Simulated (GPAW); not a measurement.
# Cost against accuracy in the optics of FeC2S2N2

Aim: to see which settings the spectrum of FeC2S2N2 depends on, and what each costs.

Calculated with GPAW 26.7.0; DFT, LDA, plane-wave PAW (GPAW data sets), scalar-relativistic, RPA, optical limit.

## Step 1: Set-up

Symmetry: C2/m, No. 12, monoclinic system. The conventional cell has a = 10.630 Å, b = 3.742 Å, c = 6.168 Å, α = 90.00°, β = 105.04°, γ = 90.00°. Nearest to Fe lie 2 N at 2.06 Å and 4 S at 2.57 Å. Nearest to S lie 1 C at 1.67 Å and 2 Fe at 2.57 Å. Nearest to N lie 1 C at 1.18 Å and 1 Fe at 2.06 Å. C has 1 N at 1.18 Å and 1 S at 1.67 Å nearest. Farther neighbours and most contacts between anions are not listed.

## Step 2: Ground state

The self-consistent density comes first; it also tells whether there is a gap, which decides the occupations and the need for a Drude term.

This step: DFT, LDA, plane-wave PAW (GPAW data sets), scalar-relativistic, ground state (GPAW 26.7.0).

gs.py

```python
from ase import Atoms
from ase.dft.bandgap import bandgap
from gpaw import GPAW, PW, FermiDirac

atoms = Atoms(['Fe', 'S', 'S', 'N', 'N', 'C', 'C'],
              cell=[[5.315000000000, -1.871000000000, 0.000000000000],
                    [5.315000000000, 1.871000000000, 0.000000000000],
                    [-1.600346901600, 0.000000000000, 5.956770416500]],
              scaled_positions=[[0.000000000000, 0.000000000000, 0.000000000000],
                                [0.389700000000, 0.389700000000, 0.733200000000],
                                [0.610300000000, 0.610300000000, 0.266800000000],
                                [0.140370000000, 0.140370000000, 0.823420000000],
                                [0.859630000000, 0.859630000000, 0.176580000000],
                                [0.241390000000, 0.241390000000, 0.778000000000],
                                [0.758610000000, 0.758610000000, 0.222000000000]],
              pbc=[True, True, True])
atoms.set_initial_magnetic_moments([3.0, 0.0, 0.0, 0.0, 0.0, 0.0, 0.0])
atoms.calc = GPAW(mode=PW(400), xc='LDA', kpts={'size': (6, 6, 4), 'gamma': True},
                  occupations=FermiDirac(0.05), maxiter=150, txt='gs.txt')
print('energy (eV)', atoms.get_potential_energy())
print('Fermi level (eV)', atoms.calc.get_fermi_level())
print('valence electrons', atoms.calc.get_number_of_electrons())
print('gap (eV)', bandgap(atoms.calc, output=None)[0])
print('direct gap (eV)', bandgap(atoms.calc, direct=True, output=None)[0])
print('moments', atoms.get_magnetic_moments().round(3).tolist())
atoms.calc.write('gs.gpw')
```

Launch:

```bash
OMP_NUM_THREADS=1 python gs.py
```

Numbers of over 12 decimals in the logs are rounded to 6 here.

Log:

```text
__  _  _
 | _ |_)|_||  |
 |__||  | ||/\| - 26.7.0

Versions:
  Python: 3.12.14
  ASE:    3.29.0
  Numpy:  2.5.5
  Scipy:  1.18.1
  Libxc:  7.0.0

Input parameters:
  mode=PW(ecut=400.0),
  kpts=MonkhorstPack(size=(6, 6, 4), gamma=True),
  maxiter=150,
  occupations=Occupations(name='fermi-dirac', width=0.05, fixmagmom=False),
  xc=XC(name='LDA')

Diagonalizing LCAO Hamiltonian
Converting LCAO to pw mode

       N
[...]
|         26 |         8.042 |     0.000 |         8.263 |     0.000 |
|        ... |               |           |               |           |
|         28 |         8.609 |     0.000 |         8.979 |     0.000 |

No gap
No difference between direct/indirect transitions

--- standard output ---
energy (eV) -51.242567
Fermi level (eV) 2.969058
valence electrons 38.0
gap (eV) 0.0
direct gap (eV) 0.0
moments [3.298, 0.1, 0.1, 0.038, 0.038, 0.004, 0.004]
[key lines of the parts left out:]
Converged in 15 steps
Free energy:     -51.257877
dipole moment: (-21.977874, -0.000000, -14.498580)  # |e|*Ang
```

The job ended after 3.9 min (1 thread of Arm Neoverse V1, shared host; peak memory 0.31 GiB).

Read-outs, printed or worked out from the files:

```
energy       : -51.2426 eV
Fermi energy : 2.969 eV
electrons    : 38
site moments : 3.298, 0.1, 0.1, 0.038, 0.038, 0.004, 0.004 μB
```

There are states at the Fermi level within the smearing, so the occupations stay smeared and the carriers get a Drude term.

## Step 3: Bands for the response

At the fixed density, many empty bands are solved on the mesh of the response, since the spectrum sums over them.

This step: DFT, LDA, plane-wave PAW (GPAW data sets), scalar-relativistic, bands at fixed density (GPAW 26.7.0).

nscf.py

```python
from ase.dft.bandgap import bandgap
from gpaw import GPAW, FermiDirac

calc = GPAW('gs.gpw').fixed_density(kpts={'size': (8, 8, 6), 'gamma': True}, nbands=64, convergence={'bands': 58},
                                    occupations=FermiDirac(0.05), txt='nscf.txt')
print('gap (eV)', bandgap(calc, output=None)[0])
print('direct gap (eV)', bandgap(calc, direct=True, output=None)[0])
print('top band over the Fermi level (eV)', min(calc.get_eigenvalues(kpt=k)[57] for k in range(len(calc.get_ibz_k_points()))) - calc.get_fermi_level())
calc.write('full.gpw', mode='all')
```

Launch:

```bash
OMP_NUM_THREADS=1 python nscf.py
```

Log:

```text
Diagonalizing LCAO Hamiltonian
Converting LCAO to pw mode
convergence criteria:
- Maximum integral of absolute [eigenst]ate change: 4e-08 eV^2 / valence electron
maximum number of iterations: 150

SCF iterations
|iter     |      energy | eigst |  dens |  magmom |
|iter:   1||             | +3.21 |       |  +3.9995|
|iter:   2||             | +2.16 |       |  +3.9995|
|iter:   3||             | +1.52 |       |  +3.9995|
[...]
|iter:  13||             | -6.66 |       |  +3.9995|
|iter:  14||             | -7.14 |       |  +3.9995|
|iter:  15||             | -7.41c|       |  +3.9995|
SCF steps: 15
  __  _  _
 | _ |_)|_||  |
 |__||  | ||/\| - 26.7.0

Versions:
  Python: 3.12.14
  ASE:    3.29.0
  Numpy:  2.5.5
  Scipy:  1.18.1
  Libxc:  7.0.0

Input parameters:
  mode=PW(ecut=400.0),
  convergence={'bands': 58},
  gpts=array([27, 27, 30]),
  kpts=MonkhorstPack(size=(8, 8, 6), gamma=True),
  maxiter=150,
  nbands=64,
  occupations=Occupations(name='fermi-dirac', width=0.05, fixmagmom=False),
  parallel={},
  xc=XC(name='LDA')

--- standard output ---
gap (eV) 0.0
direct gap (eV) 0.0
top band over the Fermi level (eV) 19.725845
```

Run time: 19 min. Hardware: 1 thread; peak memory 0.83 GiB.

## Step 4: Dielectric function, RPA

Transitions between filled and empty bands, summed over the zone, give the optical response, so mesh, band count and broadening shape it.

The induced potential is part of this response.

This step: DFT, LDA, plane-wave PAW (GPAW data sets), scalar-relativistic, RPA, optical limit (GPAW 26.7.0).

df.py

```python
from gpaw.response.df import DielectricFunction

df = DielectricFunction('full.gpw', frequencies={'type': 'nonlinear', 'domega0': 0.03, 'omega2': 8},
                        ecut=80,
                        eta=0.1,
                        nbands=58,
                        rate=0.1,
                        txt='df.txt')
for direction in ['x', 'y', 'z']:
    df.get_dielectric_function(xc='RPA', direction=direction, filename=f'df_{direction}.csv')
```

Launch:

```bash
OMP_NUM_THREADS=1 python df.py
```

Log:

```text
Using integrator: PointIntegrator
NonLinearFrequencyDescriptor(from 0.000 to 40.239 eV, 436 points)
Nonperiodic BCs:  [False False False]
Using integrator: PointIntegrator
NonLinearFrequencyDescriptor(from 0.000 to 40.239 eV, 436 points)
Nonperiodic BCs:  [False False False]
Using integrator: PointIntegrator

Calculating chi0 body with:
    Ground state adapter containing:
    Number of spins: 2
    Number of kpoints: 384
    Number of irreducible kpoints: 114
    Number of completely occupied states: 16
    Number of partially occupied states: 21

[...]
Integral kind: spectral function wings

Calculating drude chi0 with:
    Number of frequency points:436
    Plasma frequency decay rate: 0.1 eV

    Ground state adapter containing:
    Number of spins: 2
    Number of kpoints: 384
    Number of irreducible kpoints: 114
    Number of completely occupied states: 16
    Number of partially occupied states: 21

Symmetries of q_c:
    Direct symmetries (Uq -> q): 4
    Indirect symmetries (TUq -> q): 0
In total 4 allowed symmetries.

114 groups of equivalent kpoints. 70.3125% reduction.

Integral kind: intraband
Plasma frequency:
[[1.79+0.j   0.  +0.j   0.  +0.27j]
 [0.  +0.j   1.27-0.j   0.  +0.j  ]
 [0.  +0.27j 0.  +0.j   0.32+0.j  ]]
```

It took 4.4 min on 1 thread; peak memory 1.2 GiB.

The Im ε has structure finer than the step of the table below, so its rows give means over 0.25 eV, whole bins alone (the curve runs from 0.305 to 15.0 eV). Peaks (eV: height): E ∥ x 1.178: 4.35, 1.733: 4.62, 2.243: 4.14, 4.068: 6.28, 6.021: 4.63, 7.966: 4.81, 10.663: 3.03; E ∥ y 3.636: 2.49, 6.073: 2.26, 8.330: 2.51, 11.103: 2.76; E ∥ z 4.112: 1.77, 8.895: 2.85, 11.177: 2.94, 12.504: 2.98, 14.678: 3.39.

Sum at mesh points, not converged in k. Im ε against photon energy; means over each step:

```csv
photon energy (eV),E ∥ x,E ∥ y,E ∥ z
0.50,16.9,9.58,0.728
0.75,6.03,2.36,0.283
1.00,3.50,1.11,0.155
1.25,4.02,1.17,0.191
1.50,3.52,1.16,0.221
1.75,4.32,0.935,0.329
2.00,3.31,0.878,0.388
2.25,3.73,1.04,0.376
2.50,2.29,1.42,0.346
2.75,2.00,2.25,0.411
3.00,2.48,2.43,0.540
3.25,4.25,2.41,0.810
3.50,4.96,2.35,1.25
3.75,5.24,2.47,1.52
4.00,6.14,2.40,1.71
4.25,5.02,2.18,1.58
4.50,3.75,2.14,1.49
4.75,3.54,1.74,1.39
5.00,4.07,1.43,1.52
5.25,4.06,1.31,1.30
5.50,3.99,1.88,1.38
5.75,4.07,2.16,1.53
6.00,4.53,2.24,1.87
6.25,4.29,2.24,2.15
6.50,4.13,2.09,2.27
6.75,3.98,2.01,2.20
7.00,4.18,1.65,2.04
7.25,4.13,1.56,2.00
7.50,4.11,1.70,1.96
7.75,4.63,1.89,2.01
8.00,4.72,2.21,2.14
8.25,4.47,2.47,2.36
8.50,4.21,2.48,2.38
8.75,4.29,2.35,2.61
9.00,3.96,2.24,2.67
9.25,3.04,2.03,2.40
9.50,2.48,1.90,2.17
9.75,2.44,1.83,2.08
10.00,2.62,1.90,2.08
10.25,2.64,2.13,2.12
10.50,2.76,2.35,2.34
10.75,2.98,2.45,2.50
11.00,2.92,2.70,2.76
11.25,2.96,2.66,2.87
11.50,2.82,2.51,2.68
11.75,2.86,2.37,2.44
12.00,2.84,2.10,2.33
12.25,2.79,2.24,2.58
12.50,2.92,2.30,2.92
12.75,2.82,2.15,2.80
13.00,2.55,2.07,2.61
13.25,2.58,2.14,2.53
13.50,2.50,2.49,2.59
13.75,2.32,2.50,2.50
14.00,2.28,2.45,2.57
14.25,2.49,2.89,2.85
14.50,2.13,3.22,3.14
14.75,2.64,3.27,3.34
```

## Step 5: Carrier damping, 0.4 eV

The carriers' scattering rate is a typed number in the Drude term.

df.py: that of step 4 with these lines changed.

```diff
@@ -6,5 +6,5 @@
                         nbands=58,
-                        rate=0.1,
+                        rate=0.4,
                         txt='df.txt')
-for direction in ['x', 'y', 'z']:
+for direction in ['x']:
     df.get_dielectric_function(xc='RPA', direction=direction, filename=f'df_{direction}.csv')
```

Launch:

```bash
OMP_NUM_THREADS=1 python df.py
```

Log:

```text
Using integrator: PointIntegrator
NonLinearFrequencyDescriptor(from 0.000 to 40.239 eV, 436 points)
Nonperiodic BCs:  [False False False]
Using integrator: PointIntegrator
NonLinearFrequencyDescriptor(from 0.000 to 40.239 eV, 436 points)
Nonperiodic BCs:  [False False False]
Using integrator: PointIntegrator

Calculating chi0 body with:
    Ground state adapter containing:
    Number of spins: 2
    Number of kpoints: 384
    Number of irreducible kpoints: 114
    Number of completely occupied states: 16
    Number of partially occupied states: 21

[...]
Integral kind: spectral function wings

Calculating drude chi0 with:
    Number of frequency points:436
    Plasma frequency decay rate: 0.4 eV

    Ground state adapter containing:
    Number of spins: 2
    Number of kpoints: 384
    Number of irreducible kpoints: 114
    Number of completely occupied states: 16
    Number of partially occupied states: 21

Symmetries of q_c:
    Direct symmetries (Uq -> q): 4
    Indirect symmetries (TUq -> q): 0
In total 4 allowed symmetries.

114 groups of equivalent kpoints. 70.3125% reduction.

Integral kind: intraband
Plasma frequency:
[[1.79+0.j   0.  +0.j   0.  +0.27j]
 [0.  +0.j   1.27-0.j   0.  +0.j  ]
 [0.  +0.27j 0.  +0.j   0.32+0.j  ]]
```

Wall time 4.1 min (1 thread); peak memory 1.2 GiB.

The runs together. Im ε against photon energy; read off at these points:

| photon energy (eV) | base run | carrier damping, 0.4 eV |
| --- | --- | --- |
| 0.50 | 16.5 | - |
| 1.00 | 3.37 | - |
| 1.50 | 3.46 | 3.94 |
| 1.73 | 4.60 | 4.93 |
| 2.00 | 3.09 | 3.31 |
| 2.50 | 2.16 | 2.28 |
| 3.00 | 2.38 | 2.45 |
| 3.43 | 5.13 | 5.17 |
| 3.50 | 5.01 | 5.05 |
| 4.00 | 6.21 | 6.24 |
| 4.07 | 6.27 | 6.30 |
| 4.50 | 3.73 | 3.75 |
| 5.00 | 4.14 | 4.16 |
| 5.50 | 3.99 | 4.00 |
| 6.00 | 4.62 | 4.63 |
| 6.50 | 4.19 | 4.20 |
| 7.00 | 4.17 | 4.18 |
| 7.50 | 4.04 | 4.04 |
| 8.00 | 4.79 | 4.80 |
| 8.50 | 4.15 | 4.15 |
| 9.00 | 4.03 | 4.03 |
| 9.50 | 2.44 | 2.44 |
| 10.00 | 2.62 | 2.62 |
| 10.50 | 2.75 | 2.75 |
| 11.00 | 2.91 | 2.91 |
| 11.50 | 2.81 | 2.81 |
| 12.00 | 2.85 | 2.85 |
| 12.50 | 2.94 | 2.94 |
| 13.00 | 2.52 | 2.52 |
| 13.50 | 2.50 | 2.50 |
| 14.00 | 2.25 | 2.25 |
| 14.50 | 2.05 | 2.05 |

The most distinct maxima of the Im ε (base run) lie at 1.18, 1.73, 4.07, 6.02 and 7.97 eV, the highest at 4.07 eV. 

## Step 6: Broadening, 0.3 eV

Only the lines' width or shape changes, not the transitions.

df.py: that of step 5 with these lines changed.

```diff
@@ -4,5 +4,5 @@
                         ecut=80,
-                        eta=0.1,
+                        eta=0.3,
                         nbands=58,
-                        rate=0.4,
+                        rate=0.1,
                         txt='df.txt')
```

Launch:

```bash
OMP_NUM_THREADS=1 python df.py
```

Log:

```text
Using integrator: PointIntegrator
NonLinearFrequencyDescriptor(from 0.000 to 40.239 eV, 436 points)
Nonperiodic BCs:  [False False False]
Using integrator: PointIntegrator
NonLinearFrequencyDescriptor(from 0.000 to 40.239 eV, 436 points)
Nonperiodic BCs:  [False False False]
Using integrator: PointIntegrator

Calculating chi0 body with:
    Ground state adapter containing:
    Number of spins: 2
    Number of kpoints: 384
    Number of irreducible kpoints: 114
    Number of completely occupied states: 16
    Number of partially occupied states: 21

[...]
Integral kind: spectral function wings

Calculating drude chi0 with:
    Number of frequency points:436
    Plasma frequency decay rate: 0.1 eV

    Ground state adapter containing:
    Number of spins: 2
    Number of kpoints: 384
    Number of irreducible kpoints: 114
    Number of completely occupied states: 16
    Number of partially occupied states: 21

Symmetries of q_c:
    Direct symmetries (Uq -> q): 4
    Indirect symmetries (TUq -> q): 0
In total 4 allowed symmetries.

114 groups of equivalent kpoints. 70.3125% reduction.

Integral kind: intraband
Plasma frequency:
[[1.79+0.j   0.  +0.j   0.  +0.27j]
 [0.  +0.j   1.27-0.j   0.  +0.j  ]
 [0.  +0.27j 0.  +0.j   0.32+0.j  ]]
```

Elapsed: 4.2 min, on 1 thread; peak memory 1.2 GiB.

The Im ε has structure finer than the step of the table below, so its rows give means over 0.25 eV, whole bins alone (the curve runs from 0.305 to 15.0 eV). Peaks (eV: height): base run 1.178: 4.35, 1.733: 4.62, 2.243: 4.14, 4.068: 6.28, 6.021: 4.63, 7.966: 4.81, 10.663: 3.03; broadening, 0.3 eV 3.980: 5.05, 7.966: 4.36.

The runs together. Im ε against photon energy; means over each step:

```csv
photon energy (eV),base run,"broadening, 0.3 eV"
0.50,16.9,13.3
0.75,6.03,6.64
1.00,3.50,4.32
1.25,4.02,3.80
1.50,3.52,3.61
1.75,4.32,3.62
2.00,3.31,3.40
2.25,3.73,3.19
2.50,2.29,2.76
2.75,2.00,2.61
3.00,2.48,3.01
3.25,4.25,3.82
3.50,4.96,4.42
3.75,5.24,4.79
4.00,6.14,5.01
4.25,5.02,4.60
4.50,3.75,4.02
4.75,3.54,3.82
5.00,4.07,3.91
5.25,4.06,3.95
5.50,3.99,3.96
5.75,4.07,4.04
6.00,4.53,4.17
6.25,4.29,4.14
6.50,4.13,4.04
6.75,3.98,4.00
7.00,4.18,4.04
7.25,4.13,4.05
7.50,4.11,4.13
7.75,4.63,4.30
8.00,4.72,4.34
8.25,4.47,4.23
8.50,4.21,4.08
8.75,4.29,3.94
9.00,3.96,3.64
9.25,3.04,3.16
9.50,2.48,2.80
9.75,2.44,2.66
10.00,2.62,2.68
10.25,2.64,2.71
10.50,2.76,2.78
10.75,2.98,2.86
11.00,2.92,2.87
11.25,2.96,2.86
11.50,2.82,2.82
11.75,2.86,2.80
12.00,2.84,2.79
12.25,2.79,2.77
12.50,2.92,2.78
12.75,2.82,2.71
13.00,2.55,2.59
13.25,2.58,2.53
13.50,2.50,2.46
13.75,2.32,2.38
14.00,2.28,2.36
14.25,2.49,2.38
14.50,2.13,2.38
14.75,2.64,2.62
```

## Step 7: Local-field cutoff, 100 eV

The size of the dielectric matrix is changed.

df.py

```python
from gpaw.response.df import DielectricFunction

df = DielectricFunction('full.gpw', frequencies={'type': 'nonlinear', 'domega0': 0.03, 'omega2': 8},
                        ecut=100,
                        eta=0.1,
                        nbands=58,
                        rate=0.1,
                        txt='df.txt')
for direction in ['z']:
    df.get_dielectric_function(xc='RPA', direction=direction, filename=f'df_{direction}.csv')
```

Launch:

```bash
OMP_NUM_THREADS=1 python df.py
```

Log:

```text
Using integrator: PointIntegrator
NonLinearFrequencyDescriptor(from 0.000 to 40.239 eV, 436 points)
Nonperiodic BCs:  [False False False]
Using integrator: PointIntegrator
NonLinearFrequencyDescriptor(from 0.000 to 40.239 eV, 436 points)
Nonperiodic BCs:  [False False False]
Using integrator: PointIntegrator

Calculating chi0 body with:
    Ground state adapter containing:
    Number of spins: 2
    Number of kpoints: 384
    Number of irreducible kpoints: 114
    Number of completely occupied states: 16
    Number of partially occupied states: 21

[...]
Integral kind: spectral function wings

Calculating drude chi0 with:
    Number of frequency points:436
    Plasma frequency decay rate: 0.1 eV

    Ground state adapter containing:
    Number of spins: 2
    Number of kpoints: 384
    Number of irreducible kpoints: 114
    Number of completely occupied states: 16
    Number of partially occupied states: 21

Symmetries of q_c:
    Direct symmetries (Uq -> q): 4
    Indirect symmetries (TUq -> q): 0
In total 4 allowed symmetries.

114 groups of equivalent kpoints. 70.3125% reduction.

Integral kind: intraband
Plasma frequency:
[[1.79+0.j   0.  +0.j   0.  +0.27j]
 [0.  +0.j   1.27-0.j   0.  +0.j  ]
 [0.  +0.27j 0.  +0.j   0.32+0.j  ]]
```

Run time: 4.5 min. Hardware: 1 thread; peak memory 1.8 GiB.

The Im ε has structure finer than the step of the table below, so its rows give means over 0.5 eV, whole bins alone (the curve runs from 0.305 to 15.0 eV). Peaks (eV: height): base run 4.11: 1.77, 8.89: 2.85, 11.18: 2.94, 12.50: 2.98, 14.68: 3.39; local-field cutoff, 100 eV 4.11: 1.76, 6.44: 2.28, 8.96: 2.80, 11.18: 2.88, 12.59: 2.78.

The runs together. Table of Im ε by photon energy; means over each step:

```
photon energy (eV)  base run  local-field cutoff, 100 eV
               1.0     0.173                       0.173
               1.5     0.239                       0.238
               2.0     0.380                       0.375
               2.5     0.356                       0.353
               3.0     0.559                       0.556
               3.5      1.21                        1.20
               4.0      1.67                        1.65
               4.5      1.46                        1.45
               5.0      1.45                        1.45
               5.5      1.38                        1.37
               6.0      1.85                        1.84
               6.5      2.23                        2.22
               7.0      2.07                        2.06
               7.5      1.98                        1.95
               8.0      2.16                        2.12
               8.5      2.42                        2.37
               9.0      2.61                        2.59
               9.5      2.19                        2.18
              10.0      2.09                        2.07
              10.5      2.32                        2.30
              11.0      2.75                        2.71
              11.5      2.67                        2.62
              12.0      2.38                        2.25
              12.5      2.85                        2.63
              13.0      2.62                        2.45
              13.5      2.56                        2.36
              14.0      2.61                        2.34
              14.5      3.14                        2.62
```

## Step 8: Coarser mesh, 6×6×4

The spectrum is a sum over the zone, so the mesh is the first thing to converge.

This step: DFT, LDA, plane-wave PAW (GPAW data sets), scalar-relativistic, bands at fixed density (GPAW 26.7.0).

nscf.py: that of step 3 with these lines changed.

```diff
@@ -3,3 +3,3 @@
 
-calc = GPAW('gs.gpw').fixed_density(kpts={'size': (8, 8, 6), 'gamma': True}, nbands=64, convergence={'bands': 58},
+calc = GPAW('gs.gpw').fixed_density(kpts={'size': (6, 6, 4), 'gamma': True}, nbands=64, convergence={'bands': 58},
                                     occupations=FermiDirac(0.05), txt='nscf.txt')
```

Launch:

```bash
OMP_NUM_THREADS=1 python nscf.py
```

Log:

```text
Diagonalizing LCAO Hamiltonian
Converting LCAO to pw mode
convergence criteria:
- Maximum integral of absolute [eigenst]ate change: 4e-08 eV^2 / valence electron
maximum number of iterations: 150

SCF iterations
|iter     |      energy | eigst |  dens |  magmom |
|iter:   1||             | +3.21 |       |  +3.9995|
|iter:   2||             | +2.16 |       |  +3.9995|
|iter:   3||             | +1.52 |       |  +3.9995|
[...]
|iter:  12||             | -6.00 |       |  +3.9995|
|iter:  13||             | -6.63 |       |  +3.9995|
```

It took 7.6 min on 1 thread; peak memory 0.47 GiB.

The run was cut off at its time limit.

## Step 9: Outcome

What this shows: The carriers' damping of 0.1 eV is typed, not computed; it shapes the response at the lowest energies. The magnetic state comes from one start and need not be the lowest. In this version of GPAW the matrix elements of the optical limit are incomplete, which can lower ε − 1 by up to a tenth where first-row anions or d states rule, and shift it by more in d metals. GPAW's carrier term has the form −ωp²/(ω + i·rate)², which damps like twice the rate and fails at low energy, so the curves leave the lowest energies out. In the base run the sum runs over mesh points 0.22 Å⁻¹ apart with no interpolation, so peaks are partly noise of the mesh, and the Drude plasma energy, a sum over the Fermi surface, isn't converged. Besides steps told in other documents, this task had 1 step that ran out of time; those not told in a step above aren't shown.

[Machine, clock and banner lines and Python warnings are left out of the logs.]

[Logs are printed without paths, hosts, clocks, repeated set-up lines and the standing remarks that a program may print on its own settings, such as how far it seeks lower states.]

[Hosts, paths, dates, database ids (printed as entryN), source tags and the programs' standing remarks are cut or masked in the printed files.]
